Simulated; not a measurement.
# Simulated XPS, UPS and emission spectra of Cd5B3O9F, part 2 of 2

Aim: the valence spectrum of Cd5B3O9F from He I to hard X-rays, and which orbitals make each feature. Spin–orbit coupling is left out of the bands throughout.

DFT, PBEsol, plane-wave PAW, default files, scalar-relativistic (the session's first sound run).

So far, gap on the k-mesh (eV): step 2 (self-consistent run, DOS and bands) 1.55.

## (3) With r²SCAN

This step: DFT, r2SCAN, plane-wave PAW, default files, scalar-relativistic.

The run is repeated with r²SCAN on the same cell, to see how much the levels hang on the functional.

input.yaml

```yaml
crystal:
  lattice:
    - [4.0285, -7.983, 0.0]
    - [4.0285, 7.983, 0.0]
    - [-0.6021197902, 0.0, 3.3940036473]
  atoms:
    - { symbol: Cd, position: [0.34802, 0.69972, 0.5895] }
    - { symbol: Cd, position: [0.69972, 0.34802, 0.5895] }
    - { symbol: Cd, position: [0.02711, 0.26603, 0.9166] }
    - { symbol: Cd, position: [0.26603, 0.02711, 0.9166] }
    - { symbol: Cd, position: [0.7611, 0.7611, 0.2177] }
    - { symbol: F, position: [0.9722, 0.9722, 0.829] }
    - { symbol: O, position: [0.1697, 0.8241, 0.36] }
    - { symbol: O, position: [0.8241, 0.1697, 0.36] }
    - { symbol: O, position: [0.5772, 0.5772, 0.635] }
    - { symbol: O, position: [0.8446, 0.5572, 0.156] }
    - { symbol: O, position: [0.5572, 0.8446, 0.156] }
    - { symbol: O, position: [0.2411, 0.3919, 0.48] }
    - { symbol: O, position: [0.3919, 0.2411, 0.48] }
    - { symbol: O, position: [0.1019, 0.5607, 0.975] }
    - { symbol: O, position: [0.5607, 0.1019, 0.975] }
    - { symbol: B, position: [0.403, 0.403, 0.526] }
    - { symbol: B, position: [0.0365, 0.6455, 0.167] }
    - { symbol: B, position: [0.6455, 0.0365, 0.167] }
kpoints:
  mp_grid: { grid: [4, 4, 6] }
  band_path:
    path:
      - [[0.0, 0.0, 0.0], [-0.5, 0.5, 0.0], [-0.5, 0.5, -0.5], [0.0, 0.0, -0.5], [0.0, 0.0, 0.0]]
      - [[0.0, 0.5, -0.5], [0.0, 0.0, 0.0], [0.0, 0.5, 0.0]]
    npoints: 10
scf:
  occupations: { method: fermi_dirac, width: 0.02 }
  n_extra_bands: 40
hamiltonian:
  xc: r2scan
  pseudopotentials: { kind: paw }
output:
  forces: true
  stress: true
  dos:
    projected:
      site_lists:
        Cd: [0, 1, 2, 3, 4]
        F: [5]
        O: [6, 7, 8, 9, 10, 11, 12, 13, 14]
        B: [15, 16, 17]
    de: 0.05
    e_range: [-36, 12]
    nscf_kmesh: { grid: [6, 6, 12] }
  fatbands: true
```

Launch:

```bash
$ dft run input.yaml --threads 4 --pin off --max-ram 12288MiB --backend cpu --events-out ev --progress --plain --runs-dir out
```

Run time: 3.1 min. Hardware: 4 threads of Intel Xeon Platinum 8488C (Sapphire Rapids), shared host; peak memory 3.2 GiB; 12 min of CPU time.

Numbers from this step:

- free energy: -47746.7083 eV
- Fermi energy: 8.980 eV
- pressure: -1.208 GPa
- gap on the k-mesh: 2.154 eV
- share of occupied states in no projected shell: 0.0075 of the occupied states in the window
- gap on the path: 2.155 eV
- least direct gap on the path: 2.221 eV
- valence top on path: -4.00e-4 eV

The electronic bands at the labelled points (eV, zero at the valence-band maximum; v1 is the highest filled band, c1 the lowest empty one):

| point | v4 | v3 | v2 | v1 | c1 | c2 | c3 | c4 |
| --- | --- | --- | --- | --- | --- | --- | --- | --- |
| Γ | -0.55 | -0.49 | -0.33 | -0.07 | 2.15 | 5.01 | 5.51 | 5.59 |
| halfway | -0.55 | -0.46 | -0.22 | -0.09 | 2.51 | 4.37 | 5.25 | 5.69 |
| Y | -0.59 | -0.40 | -0.14 | -0.12 | 3.25 | 3.48 | 5.11 | 5.70 |
| halfway | -0.70 | -0.37 | -0.20 | -0.01 | 4.29 | 4.69 | 5.71 | 6.11 |
| M | -0.74 | -0.58 | -0.14 | -0.01 | 5.37 | 6.04 | 6.09 | 6.29 |
| halfway | -0.75 | -0.53 | -0.16 | -0.03 | 5.40 | 5.88 | 6.20 | 6.28 |
| A | -0.68 | -0.51 | -0.17 | -0.04 | 5.41 | 5.80 | 6.26 | 6.32 |
| halfway | -0.80 | -0.43 | -0.28 | -0.02 | 3.68 | 5.51 | 6.00 | 6.26 |
| Γ | -0.55 | -0.49 | -0.33 | -0.07 | 2.15 | 5.01 | 5.51 | 5.59 |
| jump to L2 | -0.82 | -0.32 | -0.19 | -0.15 | 5.54 | 5.86 | 6.01 | 6.18 |
| halfway | -0.73 | -0.41 | -0.29 | -0.07 | 3.74 | 5.36 | 5.88 | 6.23 |
| Γ | -0.55 | -0.49 | -0.33 | -0.07 | 2.15 | 5.01 | 5.51 | 5.59 |
| halfway | -0.58 | -0.41 | -0.25 | -0.08 | 2.61 | 4.67 | 5.02 | 5.40 |
| V2 | -0.61 | -0.38 | -0.17 | -0.09 | 3.46 | 3.78 | 4.87 | 5.17 |

Of the projections kept (Cd s, Cd d, F p, O s, O p, B s, B p, not projected), the largest for each band there; the rest of the weight can lie on other orbitals:

| point | v4 | v3 | v2 | v1 | c1 | c2 | c3 | c4 |
| --- | --- | --- | --- | --- | --- | --- | --- | --- |
| Γ | O p 0.88 | O p 0.92 | O p 0.88 | O p 0.93 | Cd s 0.66 | Cd s 0.63 | Cd s 0.38 | Cd s 0.58 |
| Y | O p 0.86 | O p 0.90 | O p 0.89 | O p 0.93 | Cd s 0.59 | Cd s 0.57 | Cd s 0.53 | Cd s 0.57 |
| M | O p 0.87 | O p 0.95 | O p 0.94 | O p 0.91 | Cd s 0.66 | Cd s 0.72 | Cd s 0.72 | Cd s 0.70 |
| A | O p 0.88 | O p 0.93 | O p 0.94 | O p 0.91 | Cd s 0.66 | Cd s 0.71 | Cd s 0.72 | Cd s 0.60 |
| Γ | O p 0.88 | O p 0.92 | O p 0.88 | O p 0.93 | Cd s 0.66 | Cd s 0.63 | Cd s 0.38 | Cd s 0.58 |
| L2 | O p 0.90 | O p 0.92 | O p 0.92 | O p 0.94 | Cd s 0.62 | Cd s 0.72 | Cd s 0.65 | Cd s 0.71 |

This run's widths, added to any smearing of the DOS itself: Gaussian 0.1 eV, Lorentzian 0.1 eV plus 0.08 an eV of depth. Table of intensity by binding energy, zero at the valence-band maximum; values in % of the maximum within 13 eV:

| binding energy (eV) | 21.2 eV | 150 eV | 1486.7 eV | 5414.7 eV | 8047.8 eV |
| --- | --- | --- | --- | --- | --- |
| 0 | 60.5 | 60.2 | 2.62 | 2.57 | 2.76 |
| 2 | 72.9 | 75.9 | 4.51 | 5.44 | 6.78 |
| 4 | 68.7 | 87.7 | 11.1 | 12.7 | 14.6 |
| 6 | 43.2 | 32.7 | 60.1 | 60.5 | 61.0 |
| 8 | 13.6 | 12.5 | 12.1 | 12.3 | 12.5 |
| 10 | 1.83 | 2.41 | 1.73 | 1.83 | 1.92 |
| 12 | - | 2.00 | 0.800 | 0.938 | 1.06 |
| 14 | - | 2.97 | 0.656 | 0.913 | 1.13 |
| 16 | - | 7.67 | 1.12 | 1.84 | 2.44 |
| 18 | - | 52.5 | 6.54 | 11.6 | 15.7 |
| 20 | - | 40.4 | 4.89 | 8.75 | 12.0 |
| 22 | - | 9.91 | 1.38 | 2.49 | 3.42 |
| 24 | - | 11.8 | 1.85 | 3.49 | 4.84 |

Spectra as before, but with a recipe of its own (widths, and in some runs the light), which changes peak heights and what is resolved: Gaussian 0.1 eV, Lorentzian 0.1 eV plus 0.08 times the binding energy, linear light, analyser at 0°, Fermi edge at 20 K; some photon energies differ too.

The two runs compared:

| quantity | this run | base run | difference |
| --- | --- | --- | --- |
| gap on the path (eV) | 2.1547 | 1.5541 | 0.601 |
| least direct gap on the path (eV) | 2.2214 | 1.6141 | 0.607 |
| gap on the k-mesh (eV) | 2.1543 | 1.5536 | 0.601 |

The two runs differ clearly in the gap on the k-mesh: 2.15 eV against 1.55 eV.

At this level the gap is 2.15 eV on the path.

## (4) Other settings

This step: DFT, PBEsol, plane-wave PAW, default files, scalar-relativistic; changed: hamiltonian.pseudopotentials = {"kind": "nc", "accuracy": "standard"}, scf.eigensolver.kind = "davidson", basis.precision = "f64".

Some settings are changed to see whether the read-outs move.

Changes to input.yaml since step 3:

```diff
@@ -26,7 +26,2 @@
   mp_grid: { grid: [4, 4, 6] }
-  band_path:
-    path:
-      - [[0.0, 0.0, 0.0], [-0.5, 0.5, 0.0], [-0.5, 0.5, -0.5], [0.0, 0.0, -0.5], [0.0, 0.0, 0.0]]
-      - [[0.0, 0.5, -0.5], [0.0, 0.0, 0.0], [0.0, 0.5, 0.0]]
-    npoints: 10
 scf:
@@ -34,5 +29,6 @@
   n_extra_bands: 40
+  eigensolver: { kind: davidson }
 hamiltonian:
-  xc: r2scan
-  pseudopotentials: { kind: paw }
+  xc: pbesol
+  pseudopotentials: { kind: nc, accuracy: standard }
 output:
@@ -50,2 +46,3 @@
     nscf_kmesh: { grid: [6, 6, 12] }
-  fatbands: true
+basis:
+  precision: f64
```

Run time: 12 min. Hardware: 4 threads; peak memory 8.5 GiB; 43 min of CPU time.

A gap read on the k-mesh alone can miss the band edges.

Numbers from this step:

```yaml
free_energy: -28793.0803 eV
fermi_energy: 9.007 eV
pressure: -1.557 GPa
gap_on_the_k_mesh: 1.576 eV
share_of_occupied_states_in_no_projected_shell: 0.0076 of the occupied states in the window
```

The DOS has structure finer than the step of the table below, so its rows give means over 2 eV, whole bins alone (the curve runs from -23.5 to 12.8 eV). Peaks (eV: height): total -17.4: 37.6, -17.0: 40.9, -6.8: 42.6, -6.1: 51.5; Cd 4d -6.8: 31.2, -6.1: 48.6; O 2p -1.6: 11.6, -1.0: 13.1, -0.7: 15.4, 0.0: 16.5; F 2p -6.8: 0.983, -4.3: 1.87, -3.6: 3.00, -3.3: 3.33; B 2p -17.4: 8.02, -17.0: 8.43, 6.5: 2.18, 7.1: 5.57.

* holds the states left over by the projection beside any projected weight of its own. Table of DOS by E, zero at the valence-band maximum; means over each step; 7 of 10 lines; values in states/eV/cell:

| E (eV) | total | Cd 4d | O 2p | F 2p | B 2p | Cd 5s | O 2s |
| --- | --- | --- | --- | --- | --- | --- | --- |
| -22 | 1.000 | 0.00750 | 2.7e-4 | 5.0e-5 | 0.00156 | 0.0277 | 0 |
| -20 | 0.0295 | 6.2e-5 | 0.00110 | 0 | 9.6e-5 | 0.00305 | 0.0193 |
| -18 | 8.40 | 0.0858 | 0.160 | 1.2e-4 | 1.17 | 0.160 | 6.18 |
| -16 | 0.566 | 0.00693 | 0.00401 | 9.0e-6 | 0.117 | 0.00304 | 0.432 |
| -14 | 0 | 0 | 0 | 0 | 0 | 0 | 0 |
| -12 | 0 | 0 | 0 | 0 | 0 | 0 | 0 |
| -10 | 0 | 0 | 0 | 0 | 0 | 0 | 0 |
| -8 | 3.25 | 1.86 | 1.05 | 0.0432 | 0.0444 | 0.0695 | 0.0707 |
| -6 | 24.5 | 19.7 | 3.31 | 0.383 | 0.400 | 0.323 | 0.147 |
| -4 | 11.8 | 2.09 | 5.75 | 1.88 | 0.897 | 0.505 | 0.481 |
| -2 | 9.86 | 0.790 | 7.71 | 0.508 | 0.245 | 0.239 | 0.156 |
| 0 | 5.59 | 0.380 | 5.01 | 0.0491 | 0.0253 | 0.0286 | 0.0198 |
| 2 | 0.327 | 0.00118 | 0.0481 | 0.00380 | 0.00259 | 0.190 | 0.0524 |
| 4 | 2.24 | 0.00468 | 0.373 | 0.0426 | 0.0893 | 1.34 | 0.179 |
| 6 | 4.38 | 0.00818 | 0.790 | 0.0525 | 0.925 | 1.66 | 0.159 |
| 8 | 5.73 | 0.00712 | 0.637 | 0.0151 | 1.30 | 0.184 | 0.129 |
| 10 | 5.93 | 0.00222 | 0.218 | 0.00750 | 0.327 | 0.0709 | 0.0787 |

This run's widths, added to any smearing of the DOS itself: Gaussian 0.35 eV, Lorentzian 0.05 eV plus 0.05 an eV of depth. Intensity against binding energy, zero at the valence-band maximum; values in % of the maximum within 13 eV:

| binding energy (eV) | 21.2 eV | 40.8 eV | 1486.7 eV | 2984.3 eV | 9251.7 eV |
| --- | --- | --- | --- | --- | --- |
| -1 | 1.37 | 0.581 | 0.248 | 0.252 | 0.306 |
| 0 | 60.4 | 18.8 | 2.13 | 2.01 | 2.34 |
| 1 | 99.2 | 31.8 | 4.81 | 4.69 | 5.77 |
| 2 | 73.7 | 23.8 | 3.95 | 4.07 | 6.69 |
| 3 | 57.4 | 21.5 | 6.18 | 6.41 | 9.92 |
| 4 | 74.0 | 29.2 | 10.2 | 10.6 | 15.2 |
| 5 | 50.1 | 25.3 | 15.0 | 15.5 | 20.9 |
| 6 | 60.8 | 85.8 | 86.6 | 86.6 | 86.8 |
| 7 | 68.1 | 61.0 | 53.2 | 53.3 | 54.9 |
| 8 | 7.17 | 6.07 | 5.16 | 5.19 | 5.51 |
| 9 | 2.03 | 1.81 | 1.59 | 1.60 | 1.75 |
| 10 | 1.04 | 0.936 | 0.831 | 0.850 | 0.985 |
| 11 | 0.648 | 0.599 | 0.548 | 0.571 | 0.725 |
| 12 | - | 0.443 | 0.428 | 0.458 | 0.654 |
| 13 | - | 0.376 | 0.396 | 0.439 | 0.714 |
| 14 | - | 0.379 | 0.449 | 0.519 | 0.953 |
| 15 | - | 0.501 | 0.677 | 0.810 | 1.64 |
| 16 | - | 1.11 | 1.67 | 2.04 | 4.37 |
| 17 | - | 5.17 | 8.19 | 10.1 | 22.1 |
| 18 | - | 3.65 | 5.55 | 6.88 | 15.2 |
| 19 | - | 3.18 | 4.53 | 5.64 | 12.7 |
| 20 | - | 0.778 | 1.23 | 1.53 | 3.40 |
| 21 | - | 0.463 | 1.10 | 1.40 | 3.17 |
| 22 | - | 0.734 | 2.80 | 3.62 | 8.44 |
| 23 | - | 0.296 | 0.926 | 1.19 | 2.73 |

Maxima picked by a test of local sharpness, so broad peaks and shoulders can be missing; peaks within 0.45 eV of a curve's cut are left out. Valence peaks, by row:

| photon energy (eV) | binding energy (eV) | height (% of the maximum within 13 eV) | main shell | its share (%) |
| --- | --- | --- | --- | --- |
| 21.2 | 6.67 | 82.32 | O 2p | 47.87 |
| 21.2 | 4.17 | 75.97 | O 2p | 73.34 |
| 21.2 | 0.9196 | 100 | O 2p | 96.23 |
| 21.2 | 0.1696 | 84.67 | O 2p | 97.9 |
| 40.8 | 18.62 | 4.09 | O 2s | 64.21 |
| 40.8 | 17.27 | 5.974 | O 2s | 74.58 |
| 40.8 | 6.22 | 100 | Cd 4d | 91.73 |
| 40.8 | 4.22 | 30.04 | O 2p | 53.84 |
| 40.8 | 0.9196 | 32.06 | O 2p | 86.56 |
| 40.8 | 0.1696 | 26.2 | O 2p | 91.26 |
| 1487 | 18.62 | 5.833 | O 2s | 90.6 |
| 1487 | 17.27 | 9.461 | O 2s | 94.77 |
| 1487 | 6.22 | 100 | Cd 4d | 99.4 |
| 1487 | 0.9196 | 4.88 | Cd 4d | 81.51 |
| 2984 | 18.62 | 7.239 | O 2s | 90.67 |
| 2984 | 17.27 | 11.72 | O 2s | 95 |
| 2984 | 6.22 | 100 | Cd 4d | 99.23 |
| 2984 | 0.9196 | 4.743 | Cd 4d | 83.72 |
| 9252 | 22.02 | 8.515 | F 2s | 89.02 |
| 9252 | 18.62 | 16.18 | O 2s | 88.3 |
| 9252 | 17.27 | 25.68 | O 2s | 94.42 |
| 9252 | 6.22 | 100 | Cd 4d | 97.13 |
| 9252 | 4.77 | 21.61 | Cd 4d | 58.1 |

Spectra as before, but with a recipe of its own (widths, and in some runs the light), which changes peak heights and what is resolved: Gaussian 0.35 eV, Lorentzian 0.05 eV plus 0.05 times the binding energy, linear light, analyser at 10°, Fermi edge at 300 K; some photon energies differ too.

Side by side:

| quantity | this run | base run | difference |
| --- | --- | --- | --- |
| gap on the k-mesh (eV) | 1.5761 | 1.5536 | 0.0224 |

The gap on the k-mesh moves by 0.02 eV at most against the base run, so this change doesn't matter for them.

## (5) Outcome

| Item | Value |
| --- | --- |
| least gap on the mesh and the path | 1.55 eV |
| strongest listed peak within 13 eV of the zero, at 1486.7 eV | 6.3 eV binding, mostly Cd 4d |
| strongest listed peak within 13 eV of the zero, at 21.2 eV | 6.4 eV binding, mostly Cd 4d |
| Cd 4d centre of the filled part | -6.01 eV (10.0 states an atom) |
| PBEsol (2.2 min on 4 threads) | gap 1.55 eV, highest Al Kα peak within 13 eV at 6.3 eV (Cd 4d) |
| r²SCAN (3.1 min on 4 threads) | gap 2.15 eV, highest Al Kα peak within 13 eV at 6.4 eV (Cd 4d) |
| other settings (12 min on 4 threads) | gap 1.58 eV, highest Al Kα peak within 13 eV at 6.2 eV (Cd 4d) |

**Reading.** Cd5B3O9F is an insulator or semiconductor at the base level (gap 1.55 eV), and its valence spectrum changes with photon energy as the shells' cross sections do. At 21.2 eV the valence spectrum has its highest listed peaks within 10.8 eV at 0.2 eV (O 2p), 1.0 eV (O 2p), 4.1 eV (O 2p) and 6.4 eV (Cd 4d). At 1486.7 eV the valence spectrum has its highest listed peak within 13 eV at 6.3 eV (Cd 4d). The shell named is the one with most of the intensity, cross sections included, not always the one with most states there. With r²SCAN, the gap on the path moves from 1.55 to 2.15 eV. At 21.2 eV the area is led by O 2p (66 %), at 5414.7 eV by Cd 4d (80 %). Kohn–Sham levels aren't quasiparticle energies, so peak positions are approximate. Semilocal functionals underbind filled localised shells, so the Cd 4d peak should lie deeper in a measurement, and spin–orbit coupling splits d and f lines of heavy atoms. Each run has its own recipe for the spectra (widths, photon energies, in some runs the light), so peak heights and places can differ between runs for that reason too. Semilocal Kohn–Sham gaps are too small as a rule. Runs of this task that aren't shown: a run on the same cell and settings as one shown. Spin–orbit coupling is left out, which matters for the heavy atoms here.

[Logs are printed without paths, hosts, clocks, repeated set-up lines and the standing remarks that a program may print on its own settings, such as how far it seeks lower states.]

[Hosts, paths, dates, database ids (printed as entryN), source tags and the programs' standing remarks are cut or masked in the printed files.]

[Maps of the electrostatic potential energy from the program leave out the sawtooth potential of an applied field or a dipole correction, so their vacuum need not be flat; work functions include it.]

[Peak lists hold at most the 14 tallest peaks of each spectrum; further lines can be left out.]
